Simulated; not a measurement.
# Polarisability and absorbance of two-dimensional MoI2O2 (model structure)

Wanted: the polarisability per area and the absorbance of a MoI2O2 (model structure) sheet. The cell was made here by substitution or stacking, whether or not such a phase is known.

Program: an electronic-structure code. Level of theory: DFT, PBE, plane-wave PAW, default files, scalar-relativistic, independent-particle optical response without local fields. Results are calculated unless marked as measured.

### Step 1. Starting point

The cell holds 5 atoms: 2 I, 1 Mo and 2 O. Cell: a = 3.701 Å, b = 3.856 Å, c = 34.355 Å, α = 90.0°, β = 90.0°, γ = 90.0°. All W replaced by Mo in a single layer of WI2O2. Vacuum lies along c. The height across the vacuum is the one that the program set for its solve, not the one typed.

### Step 2. Relaxation

The structure was built or cut out here, so it is relaxed before any spectrum is computed.

This step: DFT, PBE, plane-wave PAW, default files, scalar-relativistic, relaxation.

Contents of input.yaml:

```yaml
crystal:
  lattice:
    - [3.70121734, 0.0, 0.0]
    - [0.0, 3.85574741, 0.0]
    - [0.0, 0.0, 21.34500075]
  atoms:
    - { symbol: I, position: [0.0, 0.0, 0.62362897] }
    - { symbol: I, position: [0.0, 0.0, 0.37637103] }
    - { symbol: Mo, position: [0.0, 0.0, 0.5] }
    - { symbol: O, position: [0.5, 0.0, 0.5] }
    - { symbol: O, position: [0.0, 0.5, 0.5] }
  periodic: [true, true, false]
kpoints:
  mp_grid: { grid: [7, 7, 1] }
scf:
  occupations: { method: fermi_dirac, width: 0.05 }
hamiltonian:
  xc: pbe
  pseudopotentials: { kind: paw }
output:
  forces: true
  stress: true
relax:
  f_tol: 0.02
  max_steps: 50
  cell: {}
```

Launch:

```bash
$ dft run input.yaml --threads 4 --pin off --max-ram 8192MiB --backend cpu --events-out ev --progress --plain --runs-dir out
```

Numbers of over 12 decimals in the logs are rounded to 6 here.

Log:

```text
Warning: crystal.periodic: the lattice vector that does not repeat stood 0.000° off the slab's normal, 21.345 Å along it as the deck builds it. The run solves the slab on a vector along the normal, 34.355 Å long, with every atom where it was (on the deck's vector they left 16.07 Å outside them, and the widest stretch free of ions among them is 2.64 Å). A fractional position that the run reports is one of the run's ce [...]
crystal.periodic: the lattice vector that does not repeat stood 0.000° off the slab's normal, 21.345 Å along it as the deck builds it. The run solves the slab on a vector along the normal, 34.355 Å long, with every atom where it was (on the deck's vector they left 16.07 Å outside them, and the widest stretch free of ions among them is 2.64 Å). A fractional position that the run reports is one of the run's cell, which [...]
Engine: dft, aarch64-unknown-linux-gnu
Pseudopotentials: kind: paw
Pseudopotential: I, paw, valence charge 17, recommended cutoff 420 eV (normal), I.paw
Pseudopotential: Mo, paw, valence charge 14, recommended cutoff 420 eV (normal), Mo.paw
Pseudopotential: O, paw, valence charge 6, recommended cutoff 420 eV (normal), O.paw
Functional definition: PBE
  parameter kappa = 0.804
  parameter beta = 0.066725
  exchange = pbe_x(kappa = kappa, mu = beta*pi^2/3)
  correlation = pbe_c(beta = beta)
Crystal: 5 atoms, lattice volume = 490.285 Å³
Basis set: ecut = 420 eV, 9551 PW (Γ), exchange–correlation on 50×54×480 points (8 copies of the dense FFT grid, shifted against one another)
Bands: 36, of which v1, the nominal top of the filled ones, is band 30 counted from 1 (29 counted from 0)
Symmetry: 8 space group operations
Space group: Pmmm (ITA 47), of the structure as read, at distance tolerance 7.9e-5 Å
k-points: 16 of 49
Non-local potential: I, projectors of the file, l = 0: 2, l = 1: 2, l = 2: 2, l = 3: 2
Non-local potential: Mo, projectors of the file, l = 0: 3, l = 1: 2, l = 2: 2, l = 3: 1
Non-local potential: O, projectors of the file, l = 0: 2, l = 1: 2, l = 2: 1
PAW form: soft (Blöchl's): semilocal exchange-correlation on the pseudo side does not see the compensation charge
PAW one-centre angular grid: I, 590 points (default); XC on 64 Gauss nodes
PAW one-centre angular grid: Mo, 590 points (default); XC on 64 Gauss nodes
PAW one-centre angular grid: O, 110 points (default); XC on 64 Gauss nodes
Initial density: superposition of atomic densities (neutral atoms: chi_scale 0, normalization atom), corrected by the library's trained network
Initial wavefunctions: pseudopotential atomic-orbital guess
Functional: x = pbe(κ = 0.804, μ = 0.219515), c = pbe(β = 0.066725)
SCF iter   1: F=—  HF=-21117.276129 eV  |F-HF|=—  |Δ(HF+E_count)|=         —  Δρ=4.71e-3  dr2=5.26e-1  ethr=1.77e-3  ⟨swp⟩=13.2  Hψ=3676  notcnv=0  defer=1
preconditioner: auto → LDOS  [insulator: Δε(μ)=0.228 eV  Ē_g=8.536 eV  σ=0.050 eV  W_gap=0.57  n_scr=60 (ndim 8)  ℏωp=9.1 eV  f_vac=0.739  D(μ)=0.58/eV (n_scr^D=4)  ε∞_Penn≈2.1  β→1.0]
SCF iter   2: F=—  HF=-21117.629587 eV  |F-HF|=—  |Δ(HF+E_count)|=   3.53e-1  Δρ=1.40e-2  dr2=5.24e0  ethr=8.76e-4  ⟨swp⟩=5.6  Hψ=1580  notcnv=0  defer=12  recentre
SCF iter   3: F=—  HF=-21117.234062 eV  |F-HF|=—  |Δ(HF+E_count)|=   3.96e-1  Δρ=1.93e-3  dr2=6.80e-2  ethr=8.76e-4  ⟨swp⟩=4.8  Hψ=1313  notcnv=0  defer=4
SCF iter   4: F=—  HF=-21117.228943 eV  |F-HF|=—  |Δ(HF+E_count)|=   5.12e-3  Δρ=6.29e-4  dr2=3.48e-3  ethr=1.13e-4  ⟨swp⟩=3.5  Hψ=957  notcnv=0  defer=4
SCF iter   5: F=—  HF=-21117.228172 eV  |F-HF|=—  |Δ(HF+E_count)|=   7.71e-4  Δρ=3.01e-4  dr2=1.20e-3  ethr=5.80e-6  ⟨swp⟩=3.0  Hψ=1015  notcnv=0  defer=4
SCF iter   6: F=—  HF=-21117.228112 eV  |F-HF|=—  |Δ(HF+E_count)|=   6.01e-5  Δρ=8.05e-5  dr2=2.50e-5  ethr=2.01e-6  ⟨swp⟩=2.1  Hψ=896  notcnv=0  defer=4
SCF iter   7: F=—  HF=-21117.228072 eV  |F-HF|=—  |Δ(HF+E_count)|=   3.95e-5  Δρ=3.03e-5  dr2=6.72e-6  ethr=4.17e-8  ⟨swp⟩=3.3  Hψ=1255  notcnv=0  defer=4
SCF iter   8: F=—  HF=-21117.228073 eV  |F-HF|=—  |Δ(HF+E_count)|=   7.01e-7  Δρ=1.58e-5  dr2=2.74e-6  ethr=1.12e-8  ⟨swp⟩=2.7  Hψ=962  notcnv=0  defer=4
SCF iter   9: F=—  HF=-21117.228073 eV  |F-HF|=—  |Δ(HF+E_count)|=   3.11e-8  Δρ=4.22e-6  dr2=1.06e-7  ethr=4.56e-9  ⟨swp⟩=1.7  Hψ=605  notcnv=0  defer=4
SCF iter  10: F=-21117.228073 eV  HF=-21117.228073 eV  |F-HF|=3.04e-8  |Δ(HF+E_count)|=   2.26e-8  Δρ=1.88e-6  dr2=4.58e-8  ethr=1.67e-10  ⟨swp⟩=6.7  Hψ=2421  notcnv=0
SCF 1 converged in 10 iterations: F = -21117.228073 eV  dr2 = 4.58e-8
  greatest PAW one-centre occupation: 0.999 electrons in one spin orbital (limit 2), on the I atom at site 1 (counted from 0), in its partial waves of l = 2
relax step   1: F+E_penalty+E_count = -21117.22807309 eV  Δ(F+E_penalty+E_count) = +0.000e0 eV  max|allowed force component| = 1.009e0 eV/Å  Δτ_max = 0.0000 Å  P = +2.414 N/m  Ω = 490.285 Å³  fix = [c, alpha, beta]  reactions: c +0.000 N/m  (10 SCF iters, dr2 threshold 1.00e-7 eV, accepted)
Crystal: 5 atoms, lattice volume = 496.057 Å³
Basis set: ecut = 420 eV, 9643 PW (Γ), exchange–correlation on 50×54×480 points (8 copies of the dense FFT grid, shifted against one another)
Initial density: handed on by an earlier stage of this run
Initial wavefunctions: those handed on with the density
iter 1 solved again at ethr=8.19e-4 eV; its pass at ethr=3.10e-3 eV (dr2=4.92e-1 eV) is discarded
SCF iter   1: F=—  HF=-21117.386484 eV  |F-HF|=—  |Δ(HF+E_count)|=         —  Δρ=5.30e-3  dr2=4.85e-1  ethr=8.19e-4  ⟨swp⟩=2.1  Hψ=3855  notcnv=0
preconditioner: auto → LDOS  [metal: Δε(μ)=0.068 eV  Ē_g=7.515 eV  σ=0.050 eV  W_gap=0.30  n_scr=64 (ndim 8)  ℏωp=8.8 eV  f_vac=0.727  D(μ)=1.39/eV (n_scr^D=6)  β→1.0]
SCF iter   2: F=—  HF=-21117.525410 eV  |F-HF|=—  |Δ(HF+E_count)|=   1.39e-1  Δρ=1.06e-2  dr2=2.52e0  ethr=8.08e-4  ⟨swp⟩=4.8  Hψ=1220  notcnv=0  defer=1  recentre
SCF iter   3: F=—  HF=-21117.354797 eV  |F-HF|=—  |Δ(HF+E_count)|=   1.71e-1  Δρ=1.83e-3  dr2=3.91e-2  ethr=8.08e-4  ⟨swp⟩=4.1  Hψ=1132  notcnv=0  defer=8
SCF iter   4: F=—  HF=-21117.352224 eV  |F-HF|=—  |Δ(HF+E_count)|=   2.57e-3  Δρ=6.33e-4  dr2=2.97e-3  ethr=6.52e-5  ⟨swp⟩=2.8  Hψ=911  notcnv=0  defer=8
SCF iter   5: F=—  HF=-21117.351994 eV  |F-HF|=—  |Δ(HF+E_count)|=   2.31e-4  Δρ=1.48e-4  dr2=3.83e-4  ethr=4.94e-6  ⟨swp⟩=2.1  Hψ=845  notcnv=0  defer=8
SCF iter   6: F=—  HF=-21117.351986 eV  |F-HF|=—  |Δ(HF+E_count)|=   7.81e-6  Δρ=3.68e-5  dr2=4.20e-6  ethr=6.38e-7  ⟨swp⟩=1.9  Hψ=740  notcnv=0  defer=8
SCF iter   7: F=—  HF=-21117.351992 eV  |F-HF|=—  |Δ(HF+E_count)|=   5.77e-6  Δρ=1.71e-5  dr2=9.35e-7  ethr=8.33e-10  ⟨swp⟩=8.0  Hψ=2966  notcnv=0
[...]
iter 1 solved again at ethr=3.80e-5 eV; its pass at ethr=3.10e-3 eV (dr2=2.28e-2 eV) is discarded
SCF iter   1: F=—  HF=-21117.404822 eV  |F-HF|=—  |Δ(HF+E_count)|=         —  Δρ=1.50e-3  dr2=2.57e-2  ethr=3.80e-5  ⟨swp⟩=2.2  Hψ=3522  notcnv=0
preconditioner: auto → LDOS  [metal: Δε(μ)=0.025 eV  Ē_g=7.570 eV  σ=0.050 eV  W_gap=0.12  n_scr=64 (ndim 8)  ℏωp=8.8 eV  f_vac=0.731  D(μ)=2.13/eV (n_scr^D=8)  β→1.0]
SCF iter   2: F=—  HF=-21117.408162 eV  |F-HF|=—  |Δ(HF+E_count)|=   3.34e-3  Δρ=1.82e-3  dr2=6.95e-2  ethr=3.80e-5  ⟨swp⟩=4.0  Hψ=1457  notcnv=0  recentre
SCF iter   3: F=—  HF=-21117.402800 eV  |F-HF|=—  |Δ(HF+E_count)|=   5.36e-3  Δρ=4.78e-4  dr2=2.66e-3  ethr=3.80e-5  ⟨swp⟩=3.1  Hψ=1116  notcnv=0
SCF iter   4: F=—  HF=-21117.402625 eV  |F-HF|=—  |Δ(HF+E_count)|=   1.75e-4  Δρ=1.01e-4  dr2=4.51e-5  ethr=4.44e-6  ⟨swp⟩=2.1  Hψ=862  notcnv=0
SCF iter   5: F=—  HF=-21117.402614 eV  |F-HF|=—  |Δ(HF+E_count)|=   1.07e-5  Δρ=1.89e-5  dr2=1.15e-6  ethr=7.51e-8  ⟨swp⟩=3.2  Hψ=1085  notcnv=0
SCF iter   6: F=-21117.402615 eV  HF=-21117.402615 eV  |F-HF|=2.48e-7  |Δ(HF+E_count)|=   7.76e-7  Δρ=5.02e-6  dr2=4.98e-8  ethr=8.33e-10  ⟨swp⟩=6.9  Hψ=2577  notcnv=0
SCF 3 converged in 6 iterations: F = -21117.402615 eV  dr2 = 4.98e-8
relax step   3: F+E_penalty+E_count = -21117.40261538 eV  Δ(F+E_penalty+E_count) = -5.062e-2 eV  max|allowed force component| = 1.549e-1 eV/Å  Δτ_max = 0.0606 Å  P = -0.016 N/m  Ω = 495.928 Å³  energy of the carried Pulay correction = -1.821e-3 eV  fix = [c, alpha, beta]  reactions: c +0.000 N/m  (6 SCF iters, dr2 threshold 5.00e-7 eV, accepted)
[...]
relax step   4: F+E_penalty+E_count = -21117.40690353 eV  Δ(F+E_penalty+E_count) = -4.288e-3 eV  max|allowed force component| = 2.261e-3 eV/Å  Δτ_max = 0.0210 Å  P = -0.190 N/m  Ω = 496.922 Å³  energy of the carried Pulay correction = -2.139e-3 eV  fix = [c, alpha, beta]  reactions: c -0.000 N/m  (5 SCF iters, dr2 threshold 5.00e-7 eV, accepted)
[...]
relax step   5: F+E_penalty+E_count = -21117.40729519 eV  Δ(F+E_penalty+E_count) = -3.917e-4 eV  max|allowed force component| = 5.034e-4 eV/Å  Δτ_max = 0.0001 Å  P = +0.022 N/m  Ω = 496.098 Å³  energy of the carried Pulay correction = -1.875e-3 eV  fix = [c, alpha, beta]  reactions: c +0.000 N/m  (5 SCF iters, dr2 threshold 4.60e-8 eV, accepted)
[...]
relax step   6: F+E_penalty+E_count = -21117.41041178 eV  Δ(F+E_penalty+E_count) = -3.117e-3 eV  max|allowed force component| = 5.300e-4 eV/Å  Δτ_max = 0.0000 Å  P = +0.064 N/m  Ω = 496.098 Å³  fix = [c, alpha, beta]  reactions: c +0.000 N/m  stress off target by 1.13e-1 N/m on what of the cell is left free  SCF on the basis re-selected at this cell (its energy is not comparable with the rows above)  (8 SCF iters)
[...]
relax step   7: F+E_penalty+E_count = -21117.41035649 eV  Δ(F+E_penalty+E_count) = +5.528e-5 eV  max|allowed force component| = 2.844e-5 eV/Å  Δτ_max = 0.0001 Å  P = +0.000 N/m  Ω = 496.349 Å³  energy of the carried Pulay correction = -8.110e-5 eV  fix = [c, alpha, beta]  reactions: c +0.000 N/m  (5 SCF iters, dr2 threshold 1.37e-8 eV, accepted)
iter 1 solved again at ethr=1.12e-6 eV; its pass at ethr=3.10e-3 eV (dr2=6.75e-4 eV) is discarded
SCF iter   1: F=—  HF=-21117.410285 eV  |F-HF|=—  |Δ(HF+E_count)|=         —  Δρ=2.87e-5  dr2=1.99e-7  ethr=1.12e-6  ⟨swp⟩=5.4  Hψ=5514  notcnv=0
eigensolver tolerance schedule: the retry pair's looser diagonalisation over-reported the residual by 3395.38 of it (diagonalisation noise at an unbounded share of the residual, at the tolerance the schedule requests for it); recorded, not acted on — ethr = c·dr2/N_el stays at c = 1.0e-1
preconditioner: auto → LDOS  [metal: Δε(μ)=0.117 eV  Ē_g=7.577 eV  σ=0.050 eV  W_gap=0.45  n_scr=64 (ndim 8)  ℏωp=8.8 eV  f_vac=0.732  D(μ)=2.00/eV (n_scr^D=8)  β→1.0]
SCF iter   2: F=—  HF=-21117.410421 eV  |F-HF|=—  |Δ(HF+E_count)|=   1.35e-4  Δρ=9.03e-6  dr2=4.45e-7  ethr=3.31e-10  ⟨swp⟩=5.2  Hψ=1941  notcnv=0
SCF iter   3: F=—  HF=-21117.410421 eV  |F-HF|=—  |Δ(HF+E_count)|=  4.84e-10  Δρ=3.14e-6  dr2=2.00e-8  ethr=3.31e-10  ⟨swp⟩=2.4  Hψ=839  notcnv=0
SCF iter   4: F=—  HF=-21117.410421 eV  |F-HF|=—  |Δ(HF+E_count)|=   1.19e-7  Δρ=1.19e-6  dr2=1.57e-8  ethr=3.34e-11  ⟨swp⟩=3.8  Hψ=1370  notcnv=0
SCF iter   5: F=—  HF=-21117.410420 eV  |F-HF|=—  |Δ(HF+E_count)|=   3.68e-7  Δρ=1.09e-6  dr2=5.03e-9  ethr=2.61e-11  ⟨swp⟩=3.4  Hψ=1172  notcnv=0
SCF iter   6: F=—  HF=-21117.410421 eV  |F-HF|=—  |Δ(HF+E_count)|=   4.56e-7  Δρ=2.08e-7  dr2=2.62e-10  ethr=8.38e-12  ⟨swp⟩=2.4  Hψ=821  notcnv=0
SCF iter   7: F=—  HF=-21117.410421 eV  |F-HF|=—  |Δ(HF+E_count)|=   8.75e-8  Δρ=6.64e-8  dr2=3.96e-11  ethr=1.00e-12  ⟨swp⟩=2.4  Hψ=887  notcnv=0
SCF iter   8: F=-21117.410421 eV  HF=-21117.410421 eV  |F-HF|=1.89e-10  |Δ(HF+E_count)|=  4.00e-10  Δρ=1.47e-8  dr2=1.76e-12  ethr=1.00e-12  ⟨swp⟩=8.9  Hψ=3216  notcnv=0
SCF 8 converged in 8 iterations: F = -21117.410421 eV  dr2 = 1.76e-12
relax step   8: F+E_penalty+E_count = -21117.41042101 eV  Δ(F+E_penalty+E_count) = -6.452e-5 eV  max|allowed force component| = 4.387e-5 eV/Å  Δτ_max = 0.0000 Å  P = +0.001 N/m  Ω = 496.349 Å³  fix = [c, alpha, beta]  reactions: c +0.000 N/m  stress off target by 3.10e-3 N/m on what of the cell is left free  SCF on the basis re-selected at this cell (its energy is not comparable with the rows above)  (8 SCF iters)
basis re-selected at this cell: Δ(F+E_penalty+E_count) = -6.452e-5 eV, ΔP = +0.000 N/m vs the last step (what re-selecting the basis moved, of the pressure what is left beyond the Pulay correction that the steps carried, after the strain that the cell walked since its last selection, with what the two solves' SCF thresholds leave and, on support functions, any second-order correction that the steps lacked; it is no m [...]
SCF converged after 8 iterations
Free energy (F): -21117.410421 eV
Harris-Foulkes:  -21117.410421 eV  (|F-HF|=1.89e-10)
Internal energy: -21117.395129 eV  (E = F + TS)
E sigma→0 (E₀):  -21117.402775 eV
Entropy (-TS):   -0.015292 eV (-3.058 meV/atom)
Fermi energy:    -5.301892 eV
--- Per-component energies (eV) ---
  E_band       = -1756.805043
  E_kinetic    = 1160.661520
  E_local      = -145189.395378  (includes V_loc(G=0)·N_el)
  E_nonlocal   = 52.895674
  E_hartree    = 71965.702662
  E_xc         = -583.113337
  E_vxc        = -668.876873  (∫ρ·V_xc dr)
  E_paw        = -13146.667978  (= ΣΔE_a)
  E_vpaw       = -1043.500402  (= ΣTr[D̂ρ^β])
  E_aug_tail   = 0.004882  (compensation charges beyond the density's cutoff)
  E_ewald      = 64622.516827
  E_smearing   = -0.015292  (= −TS)
  E_closure    = 0.000000  (closes the sum)
  Σ components = -21117.410421   (vs F -21117.410421, Δ=0.00e0)
--- Forces (eV/Å), atoms counted from 1 ---
  atom   1  I      0.00000000     0.00000000     0.00004387
  atom   2  I      0.00000000     0.00000000    -0.00004387
  atom   3  Mo     0.00000000     0.00000000     0.00000000
  atom   4  O     -0.00000000     0.00000000     0.00000000
  atom   5  O      0.00000000     0.00000000     0.00000000
  max |Σ_I F_I| component: 6.78e-21 eV/Å
--- 2D stress c σ (N/m, compression-positive) ---
        0.003099       0.000000       0.000000
        0.000000      -0.001735      -0.000000
        0.000000      -0.000000       0.000000
  P = ½ c Tr σ = 0.0007 N/m
--- Relaxed structure (6 steps of the walk, 6 accepted, 2 SCFs on fresh bases) ---
  F+E_penalty+E_count = -21117.41042101 eV   max|allowed force component| = 4.387e-5 eV/Å   (the final SCF, on the basis selected at the relaxed cell)
  cell:  # Å, volume = 496.3490 Å³
    - [3.800934, 0, 0]
    - [0, 3.801030, 0]
    - [0, 0, 34.355442]
  atoms:
    - { symbol: I, position: [-1.5013475608634998e-18, 0, 0.390374] }
    - { symbol: I, position: [1.5013475608634998e-18, 0, 0.230925] }
    - { symbol: Mo, position: [0, 0, 0.310649] }
    - { symbol: O, position: [0.500000, 0, 0.310649] }
    - { symbol: O, position: [0, 0.5, 0.310649] }
```

The job ended after 29 s (4 threads of Arm Neoverse V2, shared host; peak memory 0.95 GiB; 1.8 min of CPU time).

With the open boundary the program solves in a cell lengthened to 34.4 Å along the normal; volumes below are of that cell.

Step by step:

| step | energy less that of the first step (eV) | largest force component (eV/Å) | volume (Å³) |
| --- | --- | --- | --- |
| 1 | 0.0000 | 1.0092 | 490.29 |
| 2 | -0.1239 | 0.5290 | 496.06 |
| 3 | -0.1745 | 0.1548 | 495.93 |
| 4 | -0.1788 | 0.0023 | 496.92 |
| 5 | -0.1792 | 0.0005 | 496.10 |
| 6* | -0.1823 | 0.0005 | 496.10 |
| 7 | -0.1823 | 0.0000 | 496.35 |
| 8* | -0.1823 | 0.0000 | 496.35 |

Relaxation steps marked * repeat the geometry before them on a plane-wave basis chosen anew for their cell, so energy and pressure can jump there.

The run keeps the 8 symmetry operations that it works with, so distortions that break them were not tested.

| cell as run | before | after | change |
| --- | --- | --- | --- |
| a (Å) | 3.701 | 3.801 | +2.7 % |
| b (Å) | 3.856 | 3.801 | -1.4 % |

The atoms that moved most (Å, along periodic axes as changes of fractional coordinates times the final cell, across vacuum about the mean position):

| atom | dx | dy | dz | length |
| --- | --- | --- | --- | --- |
| I2 | 0.000 | 0.000 | -0.100 | 0.100 |
| I1 | 0.000 | 0.000 | 0.100 | 0.100 |

The relaxation ends with a largest force component of 4.4e-5 eV/Å.

[end of part 1 of 2]

[Logs are printed without paths, hosts, clocks, repeated set-up lines and the standing remarks that a program may print on its own settings, such as how far it seeks lower states.]

[Hosts, paths, dates, database ids (printed as entryN), source tags and the programs' standing remarks are cut or masked in the printed files.]
